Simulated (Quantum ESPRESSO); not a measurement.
# Projected density of states of magnetic NiS

Aim: the densities of states of NiS in the lowest state of several starts.

Calculated with Quantum ESPRESSO 7.5; LDA with U = 6 eV on Ni d (ortho-atomic projectors); plane waves with GBRV 1.5 LDA potentials, no spin-orbit coupling.

**1. The structure**

Symmetry: P6_3mc, No. 186, hexagonal system. The conventional cell has a = 3.446 Å, b = 3.446 Å, c = 5.405 Å, α = 90.00°, β = 90.00°, γ = 120.00°. Nearest to Ni lie 6 S at 2.33 to 2.48 Å. S has 6 Ni at 2.33 to 2.48 Å nearest. Farther neighbours and most contacts between anions are not listed.

The cell comes from the Crystallography Open Database.

**2. Ground-state run**

This state came out lowest in a comparison of starts that is told elsewhere.

pw.in

```
&CONTROL
  calculation = 'scf'
  prefix = 'pwscf'
  outdir = './tmp'
  pseudo_dir = './pseudo'
  disk_io = 'low'
/
&SYSTEM
  ibrav = 0
  celldm(1) = 8
  nat = 4
  ntyp = 3
  ecutwfc = 40
  ecutrho = 280
  nbnd = 37
  occupations = 'smearing'
  smearing = 'fd'
  degauss = 0.00367493
  nspin = 2
  starting_magnetization(1) = 0.1111
  starting_magnetization(2) = -0.1111
  starting_magnetization(3) = 0
/
&ELECTRONS
  conv_thr = 8d-09
  electron_maxstep = 150
  mixing_beta = 0.3
/
ATOMIC_SPECIES
Ni1    58.6934 ni_lda_v1.4.uspp.F.UPF
Ni2    58.6934 ni_lda_v1.4.uspp.F.UPF
S      32.0600 s_lda_v1.4.uspp.F.UPF
CELL_PARAMETERS alat
   0.8139050418763    0.0000000000000    0.0000000000000
  -0.4069525209382    0.7048624425379    0.0000000000000
   0.0000000000000    0.0000000000000    1.2767462129503
ATOMIC_POSITIONS crystal
Ni1     0.0000000000    0.0000000000    0.0000000000
Ni2     0.0000000000    0.0000000000    0.5000000000
S       0.3333333333    0.6666666667    0.2750000000
S       0.6666666667    0.3333333333    0.7750000000
K_POINTS automatic
8 8 4 0 0 0
HUBBARD {ortho-atomic}
U Ni1-3d 6.0000
U Ni2-3d 6.0000
```

The run is started by

```sh
> OMP_NUM_THREADS=1 mpirun -n 2 pw.x -nk 2 -in pw.in > pw.out
```

What it wrote:

```text
Program PWSCF v.7.5 starts

     Message from routine setup:
     using ibrav=0 with symmetry is DISCOURAGED, use correct ibrav instead

     K-points division:     npool     =       2
     Subspace diagonalization in iterative solution of the eigenvalue problem:

     bravais-lattice index     =            0
     lattice parameter (alat)  =       8.0000  a.u.
     unit-cell volume          =     375.0185 (a.u.)^3
     number of atoms/cell      =            4
     number of atomic types    =            3
     number of electrons       =        48.00
     number of Kohn-Sham states=           37
     kinetic-energy cutoff     =      40.0000  Ry
     charge density cutoff     =     280.0000  Ry
     scf convergence threshold =      8.0E-09
     mixing beta               =       0.3000
     number of iterations used =            8  plain     mixing
     Exchange-correlation=  SLA  PZ   NOGX NOGC
                           (   1   1   0   0   0   0   0)
     Hubbard projectors: ortho-atomic
     Hubbard parameters of DFT+U (Dudarev formulation) in eV:
     U(Ni1-3d) =  6.0000
     U(Ni2-3d) =  6.0000

     Internal variables: lda_plus_u =T, lda_plus_u_kind = 0

     Internal variables: orbital_resolved =F, hub_pot_fix =F, apply_U = F

     celldm(1)=   8.000000  celldm(2)=   0.000000  celldm(3)=   0.000000
     celldm(4)=   0.000000  celldm(5)=   0.000000  celldm(6)=   0.000000

     crystal axes: (cart. coord. in units of alat)
               a(1) = (   0.813905   0.000000   0.000000 )
               a(2) = (  -0.406953   0.704862   0.000000 )
               a(3) = (   0.000000   0.000000   1.276746 )

     reciprocal axes: (cart. coord. in units 2 pi/alat)
               b(1) = (  1.228645  0.709358 -0.000000 )
               b(2) = (  0.000000  1.418717  0.000000 )
               b(3) = (  0.000000 -0.000000  0.783241 )

     PseudoPot. # 1 for Ni read from file:
     ni_lda_v1.4.uspp.F.UPF
     Pseudo is Ultrasoft + core correction, Zval = 18.0

     PseudoPot. # 2 for Ni read from file:
     ni_lda_v1.4.uspp.F.UPF
     Pseudo is Ultrasoft + core correction, Zval = 18.0

     PseudoPot. # 3 for S  read from file:
     s_lda_v1.4.uspp.F.UPF
     Pseudo is Ultrasoft + core correction, Zval =  6.0

     atomic species   valence    mass     pseudopotential
     Ni1              18.00    58.69340     Ni( 1.00)
     Ni2              18.00    58.69340     Ni( 1.00)
     S                 6.00    32.06000     S ( 1.00)

     Starting magnetic structure
     atomic species   magnetization
     Ni1             0.111
     Ni2            -0.111
     S               0.000

      6 Sym. Ops. (no inversion) found

   Cartesian axes

     site n.     atom                  positions (alat units)
         1        Ni1    tau(   1) = (   0.0000000   0.0000000   0.0000000  )
         2        Ni2    tau(   2) = (   0.0000000   0.0000000   0.6383731  )
         3        S      tau(   3) = (  -0.0000000   0.4699083   0.3511052  )
         4        S      tau(   4) = (   0.4069525   0.2349541   0.9894783  )

     number of k points=    35  Fermi-Dirac smearing, width (Ry)=  0.0037
                       cart. coord. in units 2pi/alat
        k(    1) = (   0.0000000   0.0000000   0.0000000), wk =   0.0039062
        k(    2) = (   0.0000000   0.0000000   0.1958103), wk =   0.0078125
        k(    3) = (   0.0000000   0.0000000  -0.3916205), wk =   0.0039062
        k(    4) = (   0.0000000   0.1773396   0.0000000), wk =   0.0234375
        k(    5) = (   0.0000000   0.1773396   0.1958103), wk =   0.0234375
        [... 30 further k-points ...]

     Dense  grid:    29677 G-vectors     FFT dimensions: (  36,  36,  60)

     Smooth grid:    12803 G-vectors     FFT dimensions: (  27,  27,  45)

     Check: negative core charge=   -0.000009
     Generating pointlists ...
     new r_m :   0.2272 (alat units)  1.8175 (a.u.) for type    1
     new r_m :   0.2272 (alat units)  1.8175 (a.u.) for type    2
     new r_m :   0.2272 (alat units)  1.8175 (a.u.) for type    3

     Initial potential from superposition of free atoms

     starting charge      43.9999, renormalised to      48.0000

     STARTING HUBBARD OCCUPATIONS:

     =================== HUBBARD OCCUPATIONS ===================
     ------------------------ ATOM    1 ------------------------
     Tr[ns(  1)] (up, down, total) =   5.00000  3.00000  8.00000
     Atomic magnetic moment for atom   1 =   2.00000
     [... lines left out ...]
     ------------------------ ATOM    2 ------------------------
     Tr[ns(  2)] (up, down, total) =   3.00000  5.00000  8.00000
     Atomic magnetic moment for atom   2 =  -2.00000
     [... lines left out ...]
     Number of occupied Hubbard levels =   16.0000

     Atomic wfc used for Hubbard projectors are orthogonalized

     Starting wfcs are   34 randomized atomic wfcs +    3 random wfcs

     Self-consistent Calculation

     iteration #  1     ecut=    40.00 Ry     beta= 0.30
     Davidson diagonalization with overlap
     ethr =  1.00E-02,  avg # of iterations =  7.5

     =================== HUBBARD OCCUPATIONS ===================
     ------------------------ ATOM    1 ------------------------
     Tr[ns(  1)] (up, down, total) =   1.41609  0.55773  1.97382
     Atomic magnetic moment for atom   1 =   0.85836
     [... lines left out ...]
     ------------------------ ATOM    2 ------------------------
     Tr[ns(  2)] (up, down, total) =   0.55997  1.41296  1.97293
     Atomic magnetic moment for atom   2 =  -0.85299
     [... lines left out ...]
     Number of occupied Hubbard levels =    3.9468

     total energy              =    -706.09362603 Ry
     estimated scf accuracy    <      89.89780028 Ry

     total magnetization       =     0.02 Bohr mag/cell
     absolute magnetization    =     2.15 Bohr mag/cell

     iteration #  2     ecut=    40.00 Ry     beta= 0.30
     Davidson diagonalization with overlap
     ethr =  1.00E-02,  avg # of iterations =  3.0

     total energy              =    -732.02626357 Ry
     estimated scf accuracy    <      33.30607298 Ry

     total magnetization       =     0.00 Bohr mag/cell
     absolute magnetization    =     0.20 Bohr mag/cell

     [... further iterations left out ...]

     iteration # 19     ecut=    40.00 Ry     beta= 0.30
     Davidson diagonalization with overlap
     ethr =  9.76E-11,  avg # of iterations =  2.0

     total energy              =    -734.30518613 Ry
     estimated scf accuracy    <       0.00000001 Ry

     total magnetization       =    -0.00 Bohr mag/cell
     absolute magnetization    =     2.95 Bohr mag/cell

     iteration # 20     ecut=    40.00 Ry     beta= 0.30
     Davidson diagonalization with overlap
     ethr =  2.67E-11,  avg # of iterations =  2.5

     Magnetic moment per site  (integrated on atomic sphere of radius R)
     atom   1 (R=0.227)  charge= 16.2684  magn=  1.2983
     atom   2 (R=0.227)  charge= 16.2684  magn= -1.2982
     atom   3 (R=0.227)  charge=  3.9265  magn= -0.0219
     atom   4 (R=0.227)  charge=  3.9265  magn=  0.0219

     End of self-consistent calculation

     =================== HUBBARD OCCUPATIONS ===================
     ------------------------ ATOM    1 ------------------------
     Tr[ns(  1)] (up, down, total) =   4.90869  3.60646  8.51515
     Atomic magnetic moment for atom   1 =   1.30223
     [... lines left out ...]
     ------------------------ ATOM    2 ------------------------
     Tr[ns(  2)] (up, down, total) =   3.60647  4.90869  8.51516
     Atomic magnetic moment for atom   2 =  -1.30222
     [... lines left out ...]
     Number of occupied Hubbard levels =   17.0303

     [... lines left out ...]
     the Fermi energy is    12.1821 ev

!    total energy              =    -734.30518616 Ry
     estimated scf accuracy    <          5.0E-09 Ry
     smearing contrib. (-TS)   =      -0.00000132 Ry
     internal energy E=F+TS    =    -734.30518484 Ry

     The total energy is F=E-TS. E is the sum of the following terms:
     one-electron contribution =    -524.06522466 Ry
     hartree contribution      =     285.69747525 Ry
     xc contribution           =     -87.18431669 Ry
     ewald contribution        =    -409.02215425 Ry
     Hubbard energy            =       0.26903550 Ry

     total magnetization       =     0.00 Bohr mag/cell
     absolute magnetization    =     2.95 Bohr mag/cell

     convergence has been achieved in  20 iterations

=------------------------------------------------------------------------------=
   JOB DONE.
=------------------------------------------------------------------------------=
```

Run time: 76 s. Hardware: 2 MPI ranks of Arm Neoverse V2, shared host; peak memory 0.31 GiB; 2.5 min of CPU time.

Spin moment in the atom's sphere by atom:

| atom | spin moment in the atom's sphere (μB) |
| --- | --- |
| Ni1 | 1.30 |
| Ni2 | -1.30 |
| S3 | -0.02 |
| S4 | 0.02 |

This step gave:

| Property | Result |
| --- | --- |
| smearing term TS | 1.79e-5 eV |
| magnetization | 0 μB |
| absolute magnetization | 2.948 μB |
| final state | antiferromagnetic |

**3. Projected density of states**

projwfc.in

```
&PROJWFC
  prefix = 'pwscf'
  outdir = './tmp'
  filpdos = 'pdos'
  ngauss = 0
  degauss = 0.01
  DeltaE = 0.05
  Emin = 3.18
  Emax = 17.18
/
```

The run is started by

```sh
> OMP_NUM_THREADS=1 mpirun -n 2 projwfc.x -nk 2 -in projwfc.in > projwfc.out
```

What it wrote:

```text
[banner, memory and clock lines left out]
Program PROJWFC v.7.5 starts

     [... lines left out ...]
     IMPORTANT: XC functional enforced from input :
     Exchange-correlation= PZ
                           (   1   1   0   0   0   0   0)
     Any further DFT definition will be discarded
     Please, verify this is what you really want

     G-vector sticks info

     Check: negative core charge=   -0.000009

     Gaussian broadening (read from input): ngauss,degauss=   0    0.010000

     Calling projwave ....

  Problem Sizes
  natomwfc =           34
  nbnd     =           37
  nkstot   =           70
  npwx     =         1640
  nkb      =           72

     Atomic states used for projection
     (read from pseudopotential files):

     state #   1: atom   1 (Ni1), wfc  1 (l=0 m= 1)
     state #   2: atom   1 (Ni1), wfc  2 (l=1 m= 1)
     state #   3: atom   1 (Ni1), wfc  2 (l=1 m= 2)
     state #   4: atom   1 (Ni1), wfc  2 (l=1 m= 3)
     state #   5: atom   1 (Ni1), wfc  3 (l=2 m= 1)
     state #   6: atom   1 (Ni1), wfc  3 (l=2 m= 2)
     state #   7: atom   1 (Ni1), wfc  3 (l=2 m= 3)
     state #   8: atom   1 (Ni1), wfc  3 (l=2 m= 4)
     state #   9: atom   1 (Ni1), wfc  3 (l=2 m= 5)
     state #  10: atom   1 (Ni1), wfc  4 (l=0 m= 1)
     state #  11: atom   1 (Ni1), wfc  5 (l=1 m= 1)
     state #  12: atom   1 (Ni1), wfc  5 (l=1 m= 2)
     state #  13: atom   1 (Ni1), wfc  5 (l=1 m= 3)
     state #  14: atom   2 (Ni2), wfc  1 (l=0 m= 1)
     state #  15: atom   2 (Ni2), wfc  2 (l=1 m= 1)
     state #  16: atom   2 (Ni2), wfc  2 (l=1 m= 2)
     state #  17: atom   2 (Ni2), wfc  2 (l=1 m= 3)
     state #  18: atom   2 (Ni2), wfc  3 (l=2 m= 1)
     state #  19: atom   2 (Ni2), wfc  3 (l=2 m= 2)
     state #  20: atom   2 (Ni2), wfc  3 (l=2 m= 3)
     state #  21: atom   2 (Ni2), wfc  3 (l=2 m= 4)
     state #  22: atom   2 (Ni2), wfc  3 (l=2 m= 5)
     state #  23: atom   2 (Ni2), wfc  4 (l=0 m= 1)
     state #  24: atom   2 (Ni2), wfc  5 (l=1 m= 1)
     state #  25: atom   2 (Ni2), wfc  5 (l=1 m= 2)
     state #  26: atom   2 (Ni2), wfc  5 (l=1 m= 3)
     state #  27: atom   3 (S  ), wfc  1 (l=0 m= 1)
     state #  28: atom   3 (S  ), wfc  2 (l=1 m= 1)
     state #  29: atom   3 (S  ), wfc  2 (l=1 m= 2)
     state #  30: atom   3 (S  ), wfc  2 (l=1 m= 3)
     state #  31: atom   4 (S  ), wfc  1 (l=0 m= 1)
     state #  32: atom   4 (S  ), wfc  2 (l=1 m= 1)
     state #  33: atom   4 (S  ), wfc  2 (l=1 m= 2)
     state #  34: atom   4 (S  ), wfc  2 (l=1 m= 3)

 [... projections of the bands left out ...]

Lowdin Charges:

     Atom #   1: total charge =  18.2009, s =  2.4784, p =  7.2074, d =  8.5151,
                 spin up      =   9.7374, s =  1.2362,
                 spin up      =   9.7374, p =  3.5925, pz=  1.1964, px=  1.1980, py=  1.1980,
                 spin up      =   9.7374, d =  4.9087, dz2=  0.9797, dxz=  0.9814, dyz=  0.9814, dx2-y2=  0.9831, dxy=  0.9831,
                 spin down    =   8.4635, s =  1.2421,
                 spin down    =   8.4635, p =  3.6149, pz=  1.1989, px=  1.2080, py=  1.2080,
                 spin down    =   8.4635, d =  3.6065, dz2=  0.9693, dxz=  0.5549, dyz=  0.5549, dx2-y2=  0.7637, dxy=  0.7637,
                 polarization =   1.2739, s = -0.0059, p = -0.0224, d =  1.3022,
     Atom #   2: total charge =  18.2009, s =  2.4784, p =  7.2074, d =  8.5152,
                 spin up      =   8.4635, s =  1.2421,
                 spin up      =   8.4635, p =  3.6149, pz=  1.1989, px=  1.2080, py=  1.2080,
                 spin up      =   8.4635, d =  3.6065, dz2=  0.9693, dxz=  0.5549, dyz=  0.5549, dx2-y2=  0.7637, dxy=  0.7637,
                 spin down    =   9.7374, s =  1.2362,
                 spin down    =   9.7374, p =  3.5925, pz=  1.1964, px=  1.1980, py=  1.1980,
                 spin down    =   9.7374, d =  4.9087, dz2=  0.9797, dxz=  0.9814, dyz=  0.9814, dx2-y2=  0.9831, dxy=  0.9831,
                 polarization =  -1.2739, s =  0.0059, p =  0.0224, d = -1.3022,
     Atom #   3: total charge =   5.6999, s =  1.5690, p =  4.1309, d =  0.0000,
                 spin up      =   2.8272, s =  0.7840,
                 spin up      =   2.8272, p =  2.0431, pz=  0.7172, px=  0.6630, py=  0.6630,
                 spin up      =   2.8272, d =  0.0000, dz2=  0.0000, dxz=  0.0000, dyz=  0.0000, dx2-y2=  0.0000, dxy=  0.0000,
                 spin down    =   2.8727, s =  0.7850,
                 spin down    =   2.8727, p =  2.0877, pz=  0.7008, px=  0.6934, py=  0.6934,
                 spin down    =   2.8727, d =  0.0000, dz2=  0.0000, dxz=  0.0000, dyz=  0.0000, dx2-y2=  0.0000, dxy=  0.0000,
                 polarization =  -0.0455, s = -0.0010, p = -0.0446, d =  0.0000,
     Atom #   4: total charge =   5.6999, s =  1.5690, p =  4.1309, d =  0.0000,
                 spin up      =   2.8727, s =  0.7850,
                 spin up      =   2.8727, p =  2.0877, pz=  0.7008, px=  0.6934, py=  0.6934,
                 spin up      =   2.8727, d =  0.0000, dz2=  0.0000, dxz=  0.0000, dyz=  0.0000, dx2-y2=  0.0000, dxy=  0.0000,
                 spin down    =   2.8272, s =  0.7840,
                 spin down    =   2.8272, p =  2.0431, pz=  0.7172, px=  0.6630, py=  0.6630,
                 spin down    =   2.8272, d =  0.0000, dz2=  0.0000, dxz=  0.0000, dyz=  0.0000, dx2-y2=  0.0000, dxy=  0.0000,
                 polarization =   0.0455, s =  0.0010, p =  0.0446, d =  0.0000,
     Spilling Parameter:   0.0041
```

It took 1.8 s on 2 MPI ranks; peak memory 0.09 GiB.

The density of states has structure finer than the step of the table below, so its rows give means over 0.5 eV, whole bins alone (the curve runs from -9.00 to 5.05 eV). Peaks (eV: height): up = down -6.75: 3.82, -6.05: 3.18, -5.00: 3.61, -3.35: 2.66; Ni1 d up = Ni2 d down -6.75: 2.69, -5.75: 2.32; Ni1 d down -4.60: 1.88, -4.00: 1.27, 0.85: 1.28; Ni2 d up -4.60: 1.88, -4.00: 1.27, 0.85: 1.28; S3 p up -7.20: 0.413, -3.30: 0.582, -1.75: 0.472, 1.15: 0.333.

Gaussian broadening of 0.136 eV on the SCF mesh. Density of states against energy, zero at the Fermi level; means over each step; values in states/eV/cell:

| energy (eV) | up = down | Ni1 d up = Ni2 d down | Ni1 d down | Ni2 d up | S3 p up | S3 p down |
| --- | --- | --- | --- | --- | --- | --- |
| -8.5 | 2.9e-5 | 5.8e-6 | 0 | 0 | 6.0e-6 | 6.0e-6 |
| -8.0 | 0.119 | 0.0254 | 0.00930 | 0.00930 | 0.0294 | 0.0304 |
| -7.5 | 1.13 | 0.347 | 0.0668 | 0.0668 | 0.225 | 0.275 |
| -7.0 | 2.49 | 1.35 | 0.103 | 0.103 | 0.358 | 0.404 |
| -6.5 | 2.79 | 1.81 | 0.141 | 0.141 | 0.285 | 0.305 |
| -6.0 | 3.03 | 2.02 | 0.342 | 0.342 | 0.216 | 0.192 |
| -5.5 | 2.36 | 1.59 | 0.326 | 0.326 | 0.156 | 0.121 |
| -5.0 | 3.11 | 1.09 | 1.20 | 1.20 | 0.281 | 0.227 |
| -4.5 | 2.32 | 0.298 | 1.43 | 1.43 | 0.216 | 0.170 |
| -4.0 | 1.81 | 0.169 | 1.07 | 1.07 | 0.176 | 0.195 |
| -3.5 | 2.40 | 0.304 | 0.916 | 0.916 | 0.468 | 0.409 |
| -3.0 | 1.62 | 0.148 | 0.558 | 0.558 | 0.414 | 0.302 |
| -2.5 | 1.08 | 0.122 | 0.330 | 0.330 | 0.250 | 0.260 |
| -2.0 | 1.48 | 0.179 | 0.369 | 0.369 | 0.318 | 0.443 |
| -1.5 | 1.24 | 0.156 | 0.224 | 0.224 | 0.326 | 0.376 |
| -1.0 | 0.793 | 0.0842 | 0.0776 | 0.0776 | 0.235 | 0.305 |
| -0.5 | 0.244 | 0.0229 | 0.00692 | 0.00692 | 0.0834 | 0.112 |
| 0.0 | 0.00507 | 3.4e-4 | 0.00170 | 0.00171 | 0.00101 | 0.00155 |
| 0.5 | 0.878 | 0.00916 | 0.638 | 0.638 | 0.0586 | 0.0531 |
| 1.0 | 1.99 | 0.0303 | 1.23 | 1.23 | 0.269 | 0.219 |
| 1.5 | 1.09 | 0.0189 | 0.619 | 0.619 | 0.201 | 0.175 |
| 2.0 | 0.0360 | 0.00106 | 0.0181 | 0.0181 | 0.00832 | 0.00748 |
| 2.5 | 0.0472 | 5.7e-4 | 0.00118 | 0.00118 | 3.9e-4 | 4.0e-4 |
| 3.0 | 0.128 | 7.7e-4 | 0.00369 | 0.00369 | 0.00232 | 0.00283 |
| 3.5 | 0.460 | 0.00368 | 0.0161 | 0.0161 | 0.0254 | 0.0268 |
| 4.0 | 0.488 | 0.00298 | 0.0113 | 0.0113 | 0.0291 | 0.0297 |
| 4.5 | 0.776 | 0.00746 | 0.0149 | 0.0149 | 0.0426 | 0.0461 |

**4. Summary of results**

- state: antiferromagnetic
- largest moment in a sphere: 1.30 μB

**Reading.** Distinct peaks of the density of states (up = down) stand at -6.75, -6.05, -5.00, -3.35 and 1.10 eV; the one at -6.75 eV is strongest. These are Kohn–Sham states without spin–orbit coupling, on the mesh of the self-consistent run. The moments are opposed on like sites, so the totals of the two spins are equal and the projections on single atoms show the splitting.

[Logs and program files are shortened in this print: banners, set-up blocks, solver, clock and traceback lines can be left out without a mark of their own.]

[Logs are printed without paths, hosts, clocks, repeated set-up lines and the standing remarks that a program may print on its own settings, such as how far it seeks lower states.]

[Hosts, paths, dates, database ids (printed as entryN), source tags and the programs' standing remarks are cut or masked in the printed files.]

[Where a cell is said to come from a database of computed structures, the database is the Materials Project.]
